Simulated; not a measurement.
# Quasiparticle renormalisation factor and static Coulomb hole of β-Ga₂O₃ from a one-pole model of screening

A G₀W₀ calculation shifts a Kohn-Sham level by the self-energy correction multiplied by a factor $Z$, because the self-energy changes with energy. For β-Ga₂O₃, a wide-gap oxide for power devices, $Z$ therefore scales the predicted shifts of the band edges. The problem is to estimate it from static screening and the f-sum rule alone, and to find the depth of the static Coulomb hole.

In the formulas $\omega$, $\omega_p$ and $\tilde\omega_q$ stand for energies (with $\hbar$ absorbed where it is not written), $e^2$ for $e^2/4\pi\varepsilon_0$, $\varepsilon^{-1}$ without a frequency for its static value, and $R_q=\hbar^2q^2/2m_0$ for the recoil energy. The starting structure was taken from the Crystallography Open Database.

| quantity | symbol | value | unit | origin |
| --- | --- | --- | --- | --- |
| volume of the cell | $V$ | 104.4 | Å³ | from the cell |
| valence electrons in the cell: 4 Ga × 3 + 6 O × 6 (filled d shells not counted) | $N$ | 48 | – | counted from the periodic table |
| origin of the cell | $\text{cell}$ | measured (diffraction) | – | structure |
| k-point mesh of the calculation | $\mathbf{k}$ | 6×6×4 | – | setting of the run |
| Kohn-Sham gap on the mesh | $E_g$ | 3.100 | eV | computed [1] |
| electrons treated explicitly in the calculation | $N_{calc}$ | 88 | – | computed [1] |
| width of the intervals in q | $\Delta q$ | 0.5 | 1/Å | chosen condition |

[1] Computed: unnamed code, G0W0 on r2SCAN, plane waves, PAW.

Constants: $\hbar^2/2m_0$ = 3.81 eV Å²; $e^2/4\pi\varepsilon_0$ = 14.4 eV Å.

## A student's solution, with a mistake in it

The density of valence electrons is

$$n=\frac{N}{V}=\frac{48}{104.4\ \text{Å}^3}=0.4598\ \text{Å}^{-3},$$

and the plasma energy is

$$\hbar\omega_p=\sqrt{8\pi n\,e^2\,\frac{\hbar^2}{2m_0}}=\sqrt{8\pi\times0.4598\times14.4\times3.81}\ \text{eV}=25.18\ \text{eV}.$$

The pole lies at $\tilde\omega_q=\omega_p/\sqrt{1-\varepsilon^{-1}}$. The table gives it at the middle of each interval in $q$, with the integrand

$$f(q)=\frac{(1-\varepsilon^{-1})\,\tilde\omega_q}{2(\tilde\omega_q+R_q)^2}.$$

static RPA inverse dielectric function (diagonal, interpolated between bins of ∣q+G∣, with 1/ε∞ at q = 0) and the integrand (computed: unnamed code, G0W0 on r2SCAN, plane waves, PAW):

| q (1/Å) | 1/ε | ħω̃ (eV) | recoil (eV) | integrand (1/eV) |
| --- | --- | --- | --- | --- |
| 0.25 | 0.299 | 30.1 | 0.238 | 0.0115 |
| 0.75 | 0.371 | 31.7 | 2.14 | 0.00869 |
| 1.25 | 0.474 | 34.7 | 5.95 | 0.00552 |
| 1.75 | 0.577 | 38.7 | 11.7 | 0.00323 |
| 2.25 | 0.672 | 44.0 | 19.3 | 0.00180 |
| 2.75 | 0.752 | 50.6 | 28.8 | 9.95×10⁻⁴ |
| 3.25 | 0.813 | 58.2 | 40.2 | 5.61×10⁻⁴ |
| 3.75 | 0.857 | 66.6 | 53.6 | 3.30×10⁻⁴ |
| 4.25 | 0.890 | 75.9 | 68.8 | 1.99×10⁻⁴ |

The last column adds up to $\sum f=0.0328\ \text{eV}^{-1}$. I take the weight of the pole as $v(q)(1-\varepsilon^{-1})\tilde\omega_q$, so my integrand is $2f$:

$$-\Sigma'=\frac{4e^2}{\pi}\sum f\,\Delta q=\frac{4\times14.4}{\pi}\times0.0328\times0.5=0.301,$$

$$Z=\frac{1}{1+0.301}=0.769.$$

## Tutor's comments: the weight of one plasmon pole

The density, the plasma energy and the pole positions are right. The weight is twice too large. The screened interaction, less its bare part, is

$$W^c(q,\omega)=v(q)\,[\varepsilon^{-1}(q,\omega)-1]=v(q)\,\frac{\omega_p^2}{\omega^2-\tilde\omega_q^2}.$$

The numerator is fixed by the f-sum rule. At $\omega=0$ this gives $1-\varepsilon^{-1}=\omega_p^2/\tilde\omega_q^2$, hence the pole position used above. In partial fractions,

$$\frac{\omega_p^2}{\omega^2-\tilde\omega_q^2}=A_q\left[\frac{1}{\omega-\tilde\omega_q}-\frac{1}{\omega+\tilde\omega_q}\right],\qquad A_q=\frac{\omega_p^2}{2\tilde\omega_q}=\frac{(1-\varepsilon^{-1})\,\tilde\omega_q}{2}.$$

There are two poles, and each carries half of what the solution gave to one. Setting $\omega=0$ on the right would have shown it: the bracket is $-2/\tilde\omega_q$, so a doubled $A_q$ returns twice the static screening that went in.

## From the self-energy to its slope

For a band-edge state of energy $\varepsilon_k$, the correlation part of the self-energy is

$$\Sigma^c(\omega)=\sum_n\int\!\frac{d^3q}{(2\pi)^3}\,|M_n(q)|^2\;\frac{i}{2\pi}\int d\omega'\,\frac{W^c(q,\omega')}{\omega+\omega'-\varepsilon_n\pm i\eta},$$

with $M_n(q)=\langle n|e^{i\mathbf q\cdot\mathbf r}|k\rangle$, the upper sign for empty and the lower for filled states. Keeping only this diagonal $W^c$ treats the crystal as homogeneous. The poles of $W^c$ lie at $\tilde\omega_q-i\eta$ and $-\tilde\omega_q+i\eta$. For an empty state the contour is closed above, around $-\tilde\omega_q$; for a filled state below, around $+\tilde\omega_q$. The result is

$$\Sigma^c(\omega)=\int\!\frac{d^3q}{(2\pi)^3}\,v(q)A_q\left[\sum_{\text{empty}}\frac{|M_n|^2}{\omega-\varepsilon_n-\tilde\omega_q}+\sum_{\text{filled}}\frac{|M_n|^2}{\omega-\varepsilon_n+\tilde\omega_q}\right].$$

At $\omega=\varepsilon_k$ both sums have a negative slope, with terms $-|M_n|^2/(\tilde\omega_q+|\varepsilon_n-\varepsilon_k|)^2$. Two steps remove the sum over states. The recoil $R_q$ replaces $|\varepsilon_n-\varepsilon_k|$, which is an approximation; completeness then gives $\sum_n|M_n|^2=1$ exactly. With $v(q)=4\pi e^2/q^2$,

$$\int\!\frac{d^3q}{(2\pi)^3}\,\frac{4\pi e^2}{q^2}=\frac{2e^2}{\pi}\int dq,$$

so that

$$-\Sigma'=\frac{2e^2}{\pi}\int dq\,\frac{(1-\varepsilon^{-1})\,\tilde\omega_q}{2(\tilde\omega_q+R_q)^2}.$$

Expanding the self-energy to first order about $\varepsilon_k$ in the quasiparticle equation gives $Z=1/(1-\Sigma')$.

## The slope and Z reworked

The first row shows how the table is made:

$$\tilde\omega_q=\frac{25.18}{\sqrt{1-0.299}}\ \text{eV}=30.1\ \text{eV},\qquad f=\frac{(1-0.299)\times30.1}{2(30.1+0.238)^2}\ \text{eV}^{-1}=0.0115\ \text{eV}^{-1}.$$

The column already holds the factor ½, so

$$-\Sigma'=\frac{2\times14.4}{\pi}\times0.0328\times0.5=0.150,$$

$$Z=\frac{1}{1+0.150}=0.870.$$

The remainder, $1-Z=0.13$, is spectral weight moved to satellites and background.

## The static Coulomb hole

If all differences $\omega-\varepsilon_n$ are dropped against $\tilde\omega_q$, the bracket in $\Sigma^c$ becomes

$$-\frac{1}{\tilde\omega_q}\sum_{\text{all}}|M_n|^2+\frac{2}{\tilde\omega_q}\sum_{\text{filled}}|M_n|^2.$$

The second term screens the exchange. The first is the Coulomb hole, half the induced potential at the electron's own position:

$$\Sigma_{COH}=-\frac{e^2}{\pi}\int dq\,(1-\varepsilon^{-1}).$$

The student's weight would have doubled it. Adding $1-\varepsilon^{-1}$ over the rows gives 3.29 (the rounded entries leave the last digit open), and

$$\Sigma_{COH}=-\frac{14.4}{\pi}\times3.29\times0.5\ \text{eV}=-7.54\ \text{eV}.$$

This is the hole up to the end of the table, where $1-\varepsilon^{-1}$ is still about 0.1; the missing tail would deepen it by something of the order of 1 eV. As a correlation energy, however, the static form is too deep at large $q$. Keeping the recoil multiplies the contribution of empty states by $\tilde\omega_q/(\tilde\omega_q+R_q)$, about a half in the last row.

## Against the full frequency dependence

| quantity | model | reference value | unit | model less reference |
| --- | --- | --- | --- | --- |
| Z, against G₀W₀ with full frequency dependence at the valence-band top | 0.870 | 0.778 (a) | – | +0.0920 (+11.8 %) |
| Z, against the conduction-band bottom | 0.870 | 0.844 (a) | – | +0.026 (+3.1 %) |
| slope, against the mean of the two edges | 0.150 | 0.235 (a) | – | −0.0850 (−36 %) |

(a) Full calculation, as in [1].

The references are computed, by G₀W₀ on r2SCAN with full frequency dependence; there is none here for the Coulomb hole. The estimate of $Z$ is too high at both edges. The slope is the stricter test, since the 1 in the denominator of $Z$ dilutes the error: the model misses about a third of the mean slope.

The student's 0.769 lies only 0.009 below the reference at the valence-band top. That is an accident: the lost factor doubles the slope, and the full slope there happens to be nearly twice that of the model.

The static screening is the calculation's own, so the miss must come from elsewhere.

- **Closure over states.** This cannot be the whole cause. The largest slope these poles allow is found by dropping the recoil, which multiplies each row by $(1+R_q/\tilde\omega_q)^2$. The sum then grows by about a third, while the mean reference slope requires more than a half.
- **The single pole.** Its sign can be shown. Let the weight $A_q$ be spread over energies $\Omega$ as $B(\Omega)$, with $\int B\,\Omega\,d\Omega$ and $\int (B/\Omega)\,d\Omega$ held at their one-pole values. Averages taken with weight $B\,\Omega$ obey $\langle\Omega^{-3}\rangle\ge\langle\Omega^{-2}\rangle^{3/2}$, so at small recoil any spread makes the slope steeper. Interband excitations well below 30 eV provide such a spread. That they supply most of the missing slope is argued, not shown.
- **Homogeneity.** The valence top consists of localised oxygen 2p states in dense regions, the conduction bottom of extended, largely gallium s-like states. Localised valence states usually have the smaller $Z$, as the full calculation finds here. A homogeneous model gives one common $Z$ and cannot show this difference between the edges.

The electron count does not explain the miss. Using all 88 electrons of the calculation, gallium d shells included, would raise the poles by about a third and flatten the slope further.

In use, the model's $Z$ would overstate a self-energy shift of the valence top by about 12 %, and one of the conduction bottom by about 3 %.

## Range of validity

**Energy and coupling.** The formula holds for states whose distance from the gap, and whose self-energy shift, are small against $\tilde\omega_q$. Deeper states approach the plasmon satellites, where the linear expansion fails and the full spectral function is needed. Where interband excitations are strong, the frequency-resolved $\varepsilon^{-1}$ must replace the pole. Strongly correlated open shells need more than GW.

**Temperature.** Thermal energies are negligible beside the pole energies, so the electronic $Z$ hardly changes while the crystal remains an insulator. The lattice adds a renormalisation of its own, which the model leaves out: in this polar oxide the carriers couple to optical phonons, even at low temperature.

**Doping.** Free carriers screen at small $q$ and bring a second plasmon of low energy. Under heavy doping it needs its own pole.

**Size.** The bulk form of $v(q)$ requires a crystal much thicker than the wavelengths that matter, here mostly up to a few nanometres ($2\pi/q$ in the first row). In thinner layers the surroundings take part in the screening, and the interaction of a slab takes over.

Measured cost of this study's runs, whether or not they are used above (r2SCAN, Ga2O3, 10 atoms, cutoff 500 eV), all on 1 × NVIDIA H100 80GB HBM3 (shared by up to 6 runs) with 3 threads of AMD EPYC 7R13 (Zen 3), shared host:

| run | k-mesh | empty bands | screening cutoff | frequencies | wall time |
| --- | --- | --- | --- | --- | --- |
| G0W0 | 6×6×4 | 572 | 180 eV | contour deformation | 8.7 min |
| dielectric response | 8×8×4 | – | – | – | 3 min |
